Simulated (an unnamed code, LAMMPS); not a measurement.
**What do other settings change for liquid (Rb,Cs)F at 1000 K (104 atoms)?**

Density of this cell: 3.04 g/cm³. The cell holds 104 atoms: 41 Rb, 11 Cs and 52 F. Its edges and angles: a = 14.809 Å, b = 14.809 Å, c = 14.809 Å, α = 90.0°, β = 90.0°, γ = 90.0°. 104 atoms (41 Rb, 11 Cs, 52 F) placed at random at 3.04 g/cm³, melted at 1800 K for 10 ps at fixed volume with the Lennard-Jones and Coulomb ion parameters for SPC/E (Joung and Cheatham, J. Phys. Chem. B 112, 9020 (2008)), full charges. Snapshot at the end of a hold of 20 ps at 1000 K and fixed volume.

Geometry: as built.

Reference run: Kohn-Sham DFT, PBE, PAW (set soft_2), plane waves (unnamed code), cutoff 420 eV, Γ point, fixed occupations.

* r.m.s. force component: 0.3159 eV/Å
* pressure: -0.2134 GPa
* gap (highest filled to lowest empty level): 3.426 eV
* SCF cycles: 9
* time: 21 s on 8 threads of Intel Xeon Platinum 8488C (Sapphire Rapids), shared host

Variants, in no order:
A. functional LDA
B. k-mesh 2×2×2
C. cutoff 600 eV
D. cutoff 350 eV

Q: Order the variants from the smallest to the largest r.m.s. change of the forces.

B, C, D, A.

| variant | Δ force, r.m.s. (meV/Å) | share of r.m.s. force (%) |
| --- | --- | --- |
| B. k-mesh 2×2×2 | 0.075 | 0.0237 |
| C. cutoff 600 eV | 0.2 | 0.0635 |
| D. cutoff 350 eV | 2.22 | 0.704 |
| A. functional LDA | 104 | 32.8 |

[Hosts, paths, dates, database ids (printed as entryN), source tags and the programs' standing remarks are cut or masked in the printed files.]
